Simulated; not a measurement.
# Electron–phonon scattering in MoP2 (Cmc2_1)

The plan: relax MoP2 (Cmc2_1), check its phonons, and, if the lattice is stable, compute its Eliashberg function and ρ(T).

Method: DFT PBEsol, scalar-relativistic, plane waves, PAW; PAW set soft_1.

## 1. The starting structure

Symmetry: Cmc2_1, No. 36, orthorhombic system. The conventional cell has a = 3.163 Å, b = 11.197 Å, c = 4.994 Å, α = 90.00°, β = 90.00°, γ = 90.00°. Mo has 7 P at 2.48 to 2.51 Å nearest. P has 1 P at 2.15 Å and 4 Mo at 2.48 to 2.49 Å nearest. Nearest to P lie 1 P at 2.15 Å and 3 Mo at 2.50 to 2.51 Å. Farther neighbours are not listed.

## 2. Relaxation

Lattice constant and positions set the bands and the force constants, so the cell is relaxed first.

Contents of input.yaml:

```yaml
crystal:
  lattice:
    - [1.5816962839, -5.5984783355, 0.0]
    - [1.5816962839, 5.5984783355, 0.0]
    - [0.0, 0.0, 4.99442287]
  atoms:
    - { symbol: Mo, position: [0.90647496, 0.09352504, 0.49906604] }
    - { symbol: Mo, position: [0.09352504, 0.90647496, 0.99906604] }
    - { symbol: P, position: [0.5691203, 0.4308797, 0.38022744] }
    - { symbol: P, position: [0.4308797, 0.5691203, 0.88022744] }
    - { symbol: P, position: [0.29964667, 0.70035333, 0.19570753] }
    - { symbol: P, position: [0.70035333, 0.29964667, 0.69570753] }
kpoints:
  mp_grid: { grid: [8, 8, 6] }
hamiltonian:
  xc: pbesol
  pseudopotentials: { kind: paw, paw: { folder: soft_1 }, xc_functional: pbe }
scf:
  occupations: { method: gaussian, width: 0.1 }
output:
  forces: true
  stress: true
  eigenvalues: true
relax:
  adjacent_minimum: "off"
  f_tol: 0.005
  max_steps: 80
  cell: { stress_tol: 0.05 }
```

Command:

```console
> dft run input.yaml --threads 16 --pin off --max-ram 92160MiB --backend cuda --events-out ev --progress --plain --runs-dir out --max-vram 78GiB
```

Numbers of over 12 decimals in the logs are rounded to 6 here.

The program printed:

```text
Engine: dft, aarch64-unknown-linux-gnu
Pseudopotentials: kind: paw
Pseudopotential: Mo, paw, valence charge 14, recommended cutoff 420 eV (normal), soft_1/Mo.paw
Pseudopotential: P, paw, valence charge 5, recommended cutoff 420 eV (normal), soft_1/P.paw
Functional definition: PBEsol
  exchange = pbesol_x
  correlation = pbesol_c
[...]
Crystal: 6 atoms, lattice volume = 88.452 Å³
Basis set: ecut = 420 eV, 1743 PW (Γ), exchange–correlation on 80×80×72 points (8 copies of the dense FFT grid, shifted against one another)
Bands: 30, of which v1, the nominal top of the filled ones, is band 24 counted from 1 (23 counted from 0)
Symmetry: 4 space group operations
Space group: Cmc21 (ITA 36), of the structure as read, at distance tolerance 4.5e-5 Å
k-points: 84 of 384 (time reversal used)
Non-local potential: Mo, projectors of the file, l = 0: 3, l = 1: 2, l = 2: 2, l = 3: 1
Non-local potential: P, projectors of the file, l = 0: 2, l = 1: 2, l = 2: 1
PAW form: soft (Blöchl's): semilocal exchange-correlation on the pseudo side does not see the compensation charge
PAW frozen core: Mo, regenerated for the run's functional, and the local potential with it (the file was generated under x = pbe(κ = 0.804, μ = 0.219515), c = pbe(β = 0.066725))
PAW frozen core: P, regenerated for the run's functional, and the local potential with it (the file was generated under x = pbe(κ = 0.804, μ = 0.219515), c = pbe(β = 0.066725))
PAW one-centre angular grid: Mo, 590 points (default); XC on 64 Gauss nodes
PAW one-centre angular grid: P, 110 points (default); XC on 64 Gauss nodes
Initial density: superposition of atomic densities (chi_scale 0.1, normalization cell, long waves kept (reshape's long-wave potential 0.00 eV rms))
Initial wavefunctions: pseudopotential atomic-orbital guess
[...]
Functional: x = pbesol(κ = 0.804, μ = 0.123457), c = pbesol(β = 0.046)
SCF iter   1: F=—  HF=-12760.800197 eV  |F-HF|=—  |Δ(HF+E_count)|=         —  Δρ=8.35e-2  dr2=8.22e0  ethr=3.10e-3  ⟨swp⟩=7.2  Hψ=13022  notcnv=0
preconditioner: auto → Kerker (q_TF=auto, 2.464 Å⁻¹)  [metal: Δε(μ)=0.018 eV  Ē_g=7.958 eV  σ=0.100 eV  W_gap=0.10  n_scr=22 (ndim 8)  ℏωp=22.3 eV  f_vac=0.000  D(μ)=1.03/eV (n_scr^D=4)]
SCF iter   2: F=—  HF=-12759.324491 eV  |F-HF|=—  |Δ(HF+E_count)|=    1.48e0  Δρ=4.27e-2  dr2=1.80e0  ethr=3.10e-3  ⟨swp⟩=3.7  Hψ=5608  notcnv=0  defer=56
[...]
SCF iter   8: F=-12758.921012 eV  HF=-12758.921012 eV  |F-HF|=3.75e-9  |Δ(HF+E_count)|=   3.48e-8  Δρ=3.02e-6  dr2=8.43e-9  ethr=2.08e-10  ⟨swp⟩=11.0  Hψ=13560  notcnv=0
SCF 1 converged in 8 iterations: F = -12758.921012 eV  dr2 = 8.43e-9
  greatest PAW one-centre occupation: 0.999 electrons in one spin orbital (limit 2), on the Mo atom at site 1 (counted from 0), in its partial waves of l = 0
relax step   1: F+E_penalty+E_count = -12758.92101221 eV  Δ(F+E_penalty+E_count) = +0.000e0 eV  max|allowed force component| = 3.272e-1 eV/Å  Δτ_max = 0.0000 Å  P = -4.087 GPa  Ω = 88.452 Å³  (8 SCF iters, dr2 threshold 1.00e-7 eV, accepted)
[...]
Crystal: 6 atoms, lattice volume = 84.869 Å³
Basis set: ecut = 420 eV, 1651 PW (Γ), exchange–correlation on 80×80×72 points (8 copies of the dense FFT grid, shifted against one another)
[...]
iter 1 solved again at ethr=7.42e-5 eV; its pass at ethr=3.10e-3 eV (dr2=3.56e-2 eV) is discarded
SCF iter   1: F=—  HF=-12758.942880 eV  |F-HF|=—  |Δ(HF+E_count)|=         —  Δρ=6.46e-3  dr2=3.59e-2  ethr=7.42e-5  ⟨swp⟩=1.0  Hψ=13839  notcnv=0
preconditioner: auto → Kerker (q_TF=auto, 2.481 Å⁻¹)  [metal: Δε(μ)=0.054 eV  Ē_g=7.714 eV  σ=0.100 eV  W_gap=0.30  n_scr=22 (ndim 8)  ℏωp=22.8 eV  f_vac=0.000  D(μ)=1.17/eV (n_scr^D=4)]
SCF iter   2: F=—  HF=-12758.936617 eV  |F-HF|=—  |Δ(HF+E_count)|=   6.26e-3  Δρ=3.79e-3  dr2=1.33e-2  ethr=7.42e-5  ⟨swp⟩=1.0  Hψ=2520  notcnv=0
[...]
SCF iter   6: F=-12758.933048 eV  HF=-12758.933048 eV  |F-HF|=3.50e-9  |Δ(HF+E_count)|=   4.68e-8  Δρ=5.05e-6  dr2=1.79e-8  ethr=1.04e-9  ⟨swp⟩=3.6  Hψ=11792  notcnv=0
SCF 2 converged in 6 iterations: F = -12758.933048 eV  dr2 = 1.79e-8
relax step   2: F+E_penalty+E_count = -12758.93304805 eV  Δ(F+E_penalty+E_count) = -1.204e-2 eV  max|allowed force component| = 2.643e-1 eV/Å  Δτ_max = 0.0607 Å  P = +2.194 GPa  Ω = 84.869 Å³  energy of the carried Pulay correction = +3.993e-4 eV  (6 SCF iters, dr2 threshold 6.00e-7 eV, accepted)
[...]
relax step   3: F+E_penalty+E_count = -12758.96272538 eV  Δ(F+E_penalty+E_count) = -2.968e-2 eV  max|allowed force component| = 5.548e-2 eV/Å  Δτ_max = 0.0285 Å  P = -0.044 GPa  Ω = 86.228 Å³  energy of the carried Pulay correction = +2.458e-4 eV  (6 SCF iters, dr2 threshold 6.00e-7 eV, accepted)
[...]
relax step   4: F+E_penalty+E_count = -12758.96308059 eV  Δ(F+E_penalty+E_count) = -3.552e-4 eV  max|allowed force component| = 3.717e-2 eV/Å  Δτ_max = 0.0019 Å  P = +0.031 GPa  Ω = 86.202 Å³  energy of the carried Pulay correction = +2.488e-4 eV  (6 SCF iters, dr2 threshold 1.92e-7 eV, accepted)
[...]
relax step   5: F+E_penalty+E_count = -12758.96295986 eV  Δ(F+E_penalty+E_count) = +1.207e-4 eV  max|allowed force component| = 4.160e-2 eV/Å  Δτ_max = 0.0034 Å  P = -0.246 GPa  Ω = 86.297 Å³  energy of the carried Pulay correction = +2.382e-4 eV  (6 SCF iters, dr2 threshold 8.63e-8 eV, rejected (line search))
[...]
relax step   6: F+E_penalty+E_count = -12758.96322602 eV  Δ(F+E_penalty+E_count) = -1.454e-4 eV  max|allowed force component| = 3.806e-3 eV/Å  Δτ_max = 0.0017 Å  P = +0.012 GPa  Ω = 86.207 Å³  energy of the carried Pulay correction = +2.482e-4 eV  (7 SCF iters, accepted)
[...]
SCF iter   8: F=-12758.962989 eV  HF=-12758.962989 eV  |F-HF|=0.00e0  |Δ(HF+E_count)|=  3.64e-12  Δρ=4.67e-10  dr2=1.93e-16  ethr=1.00e-12  ⟨swp⟩=1.1  Hψ=5924  notcnv=0
SCF 7 converged in 8 iterations: F = -12758.962989 eV  dr2 = 1.93e-16
relax step   7: F+E_penalty+E_count = -12758.96298949 eV  Δ(F+E_penalty+E_count) = +2.365e-4 eV  max|allowed force component| = 3.792e-3 eV/Å  Δτ_max = 0.0000 Å  P = +0.010 GPa  Ω = 86.207 Å³  stress off target by 2.28e-2 GPa  SCF on the basis re-selected at this cell (its energy is not comparable with the rows above)  (8 SCF iters)
basis re-selected at this cell: Δ(F+E_penalty+E_count) = +2.365e-4 eV, ΔP = -0.001 GPa vs the last step (what re-selecting the basis moved, of the pressure what is left beyond the Pulay correction that the steps carried, after the strain that the cell walked since its last selection, with what the two solves' SCF thresholds leave and, on support functions, any second-order correction that the steps lacked; it is no m [...]
SCF converged after 8 iterations
Free energy (F): -12758.962989 eV
Harris-Foulkes:  -12758.962989 eV  (|F-HF|=0.00e0)
Internal energy: -12758.957264 eV  (E = F + TS)
E sigma→0 (E₀):  -12758.960127 eV
Entropy (-TS):   -0.005725 eV (-0.954 meV/atom)
Fermi energy:    14.857017 eV
--- Per-component energies (eV) ---
  E_band       = -122.803511
  E_kinetic    = 1133.571562
  E_local      = -2453.285152  (includes V_loc(G=0)·N_el)
  E_nonlocal   = 429.551247
  E_hartree    = 906.095151
  E_xc         = -646.013864
  E_vxc        = -691.968051  (∫ρ·V_xc dr)
  E_paw        = -8481.885652  (= ΣΔE_a)
  E_vpaw       = -352.863513  (= ΣTr[D̂ρ^β])
  E_aug_tail   = 0.000093  (compensation charges beyond the density's cutoff)
  E_ewald      = -3647.593633
  E_core_change = 0.602984  (= ΣΔE_core)
  E_smearing   = -0.005725  (= −TS)
  E_closure    = -0.000000  (closes the sum)
  Σ components = -12758.962989   (vs F -12758.962989, Δ=0.00e0)
--- Forces (eV/Å), atoms counted from 1 ---
  atom   1  Mo     0.00000000    -0.00049106     0.00379179
  atom   2  Mo    -0.00000000     0.00049106     0.00379179
  atom   3  P      0.00000000    -0.00179423    -0.00167092
  atom   4  P      0.00000000     0.00179423    -0.00167092
  atom   5  P      0.00000000     0.00092819    -0.00212074
  atom   6  P     -0.00000000    -0.00092819    -0.00212074
  max |Σ_I F_I| component: 2.52e-7 eV/Å
--- Stress (GPa, compression-positive) ---
        0.007551       0.000000      -0.000000
        0.000000       0.022795       0.000000
       -0.000000       0.000000      -0.000105
  P = ⅓ Tr σ = 0.0101 GPa (0.101 kbar)
--- Band table (eV; the first three rows and the last of 84) ---
  k-point 0: bands = [... 20 lower, 12.9135, 13.4882, 13.7124, 14.0699, 15.2938, 15.9870, 16.2960, 16.7820, ... 2 higher]
  k-point 1: bands = [... 20 lower, 13.4368, 13.5657, 13.6775, 14.3357, 15.4334, 16.0451, 16.4747, 17.0782, ... 2 higher]
  k-point 2: bands = [... 20 lower, 13.7386, 13.7587, 14.1391, 14.6693, 15.7280, 16.0555, 16.8898, 17.2618, ... 2 higher]
  k-point 83: bands = [... 20 lower, 13.3136, 13.3136, 13.8386, 13.8386, 16.1064, 16.1064, 17.5461, 17.5461, ... 2 higher]
--- Relaxed structure (6 steps of the walk, 5 accepted, 1 SCFs on fresh bases) ---
  F+E_penalty+E_count = -12758.96298949 eV   max|allowed force component| = 3.792e-3 eV/Å   (the final SCF, on the basis selected at the relaxed cell)
  cell:  # Å, volume = 86.2067 Å³
    - [1.563239, -5.568013, 0.0]
    - [1.563239, 5.568013, 0.0]
    - [0.0, 0.0, 4.952054]
  atoms:
    - { symbol: Mo, position: [0.906848, 0.093152, 0.497675] }
    - { symbol: Mo, position: [0.093152, 0.906848, 0.997675] }
    - { symbol: P, position: [0.569925, 0.430075, 0.379845] }
    - { symbol: P, position: [0.430075, 0.569925, 0.879845] }
    - { symbol: P, position: [0.296812, 0.703188, 0.197481] }
    - { symbol: P, position: [0.703188, 0.296812, 0.697481] }
```

The job ended after 13 s (1 × NVIDIA GB200 with 16 threads of Arm Neoverse V2, shared host; peak memory 1.1 GiB).

Relaxation path:

```tsv
step	energy less that of the first step (eV)	largest force component (eV/Å)	pressure (GPa)	volume (Å³)
1	0.0000	0.3272	-4.09	88.45
2	-0.0120	0.2643	2.19	84.87
3	-0.0417	0.0555	-0.04	86.23
4	-0.0421	0.0372	0.03	86.20
5	-0.0419	0.0416	-0.25	86.30
6	-0.0422	0.0038	0.01	86.21
7*	-0.0420	0.0038	0.01	86.21
```

Relaxation steps marked * repeat the geometry before them on a plane-wave basis chosen anew for their cell, so energy and pressure can jump there. Relaxation step 5 was tried and not accepted.

The run keeps the 4 symmetry operations that it works with, so distortions that break them were not tested.

```tsv
conventional cell, symmetrised	before	after	change
a (Å)	3.163	3.126	-1.2 %
b (Å)	11.197	11.136	-0.5 %
c (Å)	4.994	4.952	-0.8 %
volume (Å³/atom)	14.74	14.37	-2.5 %
```

The atoms that moved most (Å, as changes of fractional coordinates times the final cell):

```tsv
atom	dx	dy	dz	length
P5	0.000	0.032	0.009	0.033
P6	0.000	-0.032	0.009	0.033
P3	0.000	-0.009	-0.002	0.009
P4	0.000	0.009	-0.002	0.009
Mo2	0.000	0.004	-0.007	0.008
Mo1	0.000	-0.004	-0.007	0.008
```

The relaxed structure:

```xyz
6
Lattice="1.5632 -5.5680 0.0000 1.5632 5.5680 0.0000 0.0000 0.0000 4.9521" Properties=species:S:1:pos:R:3 pbc="T T T"
Mo    1.5632   -4.5307    2.4645
Mo    1.5632    4.5307    4.9405
P     1.5632   -0.7787    1.8810
P     1.5632    0.7787    4.3570
P     1.5632    2.2627    0.9779
P     1.5632   -2.2627    3.4540
```

Numbers from this step:

```yaml
pressure: 0.01008 GPa
volume_per_atom: 14.37 Å³/atom
metallic_on_mesh: yes
gap_on_the_k_mesh: 0 eV
```

The largest force is now 0.0038 eV/Å and the largest stress component 0.023 GPa.

## 3. Relaxing tightly for phonons

Residual forces and stress shift phonon frequencies, so the cell is relaxed again, with tight thresholds and the mesh and smearing of this input.

Contents of input.yaml:

```yaml
crystal:
  lattice:
    - [1.5632393289, -5.5680130328, 0.0]
    - [1.5632393289, 5.5680130328, 0.0]
    - [0.0, 0.0, 4.9520538429]
  atoms:
    - { symbol: Mo, position: [0.9068484711, 0.0931515289, 0.4976750654] }
    - { symbol: Mo, position: [0.0931515289, 0.9068484711, 0.9976750654] }
    - { symbol: P, position: [0.5699251268, 0.4300748732, 0.3798451335] }
    - { symbol: P, position: [0.4300748732, 0.5699251268, 0.8798451335] }
    - { symbol: P, position: [0.2968121095, 0.7031878905, 0.1974808112] }
    - { symbol: P, position: [0.7031878905, 0.2968121095, 0.6974808112] }
kpoints:
  mp_grid: { grid: [10, 10, 6] }
hamiltonian:
  xc: pbesol
  pseudopotentials: { kind: paw, paw: { folder: soft_1 }, xc_functional: pbe }
scf:
  occupations: { method: methfessel_paxton, width: 0.2 }
output:
  forces: true
  stress: true
  eigenvalues: true
relax:
  adjacent_minimum: "off"
  f_tol: 0.001
  max_steps: 60
  cell: { stress_tol: 0.01 }
```

The program printed:

```text
[the first part of the log is left out]
  E_closure    = -0.000000  (closes the sum)
  Σ components = -12758.958735   (vs F -12758.958735, Δ=0.00e0)
--- Forces (eV/Å), atoms counted from 1 ---
  atom   1  Mo     0.00000000    -0.00000238    -0.00012441
  atom   2  Mo     0.00000000     0.00000238    -0.00012441
  atom   3  P      0.00000000    -0.00012733     0.00021656
  atom   4  P      0.00000000     0.00012733     0.00021656
  atom   5  P      0.00000000     0.00015492    -0.00009202
[...]
--- Relaxed structure (5 steps of the walk, 4 accepted, 1 SCFs on fresh bases) ---
[...]
cell:  # Å, volume = 86.1815 Å³
    - [1.561856, -5.572234, 0.0]
    - [1.561856, 5.572234, 0.0]
    - [0.0, 0.0, 4.951239]
  atoms:
    - { symbol: Mo, position: [0.906673, 0.093327, 0.497690] }
    - { symbol: Mo, position: [0.093327, 0.906673, 0.997690] }
    - { symbol: P, position: [0.569916, 0.430084, 0.379894] }
    - { symbol: P, position: [0.430084, 0.569916, 0.879894] }
    - { symbol: P, position: [0.296743, 0.703257, 0.197417] }
    - { symbol: P, position: [0.703257, 0.296743, 0.697417] }
[key lines of the parts left out:]
P = ⅓ Tr σ = 0.0010 GPa (0.010 kbar)
```

Elapsed: 14 s, on 1 × NVIDIA GB200 with 16 threads; peak memory 1.1 GiB; 48 s of CPU time.

Little changed from the start: no atom moved by 0.005 Å and no cell edge by 0.1 %.

Numbers from this step:

```yaml
pressure: 0.001008 GPa
volume_per_atom: 14.36 Å³/atom
```

The largest force is now 2.2e-4 eV/Å and the largest stress component 0.0028 GPa, small enough for phonons.

[end of part 1 of 3]

[Logs are printed without paths, hosts, clocks, repeated set-up lines and the standing remarks that a program may print on its own settings, such as how far it seeks lower states.]

[Hosts, paths, dates, database ids (printed as entryN), source tags and the programs' standing remarks are cut or masked in the printed files.]
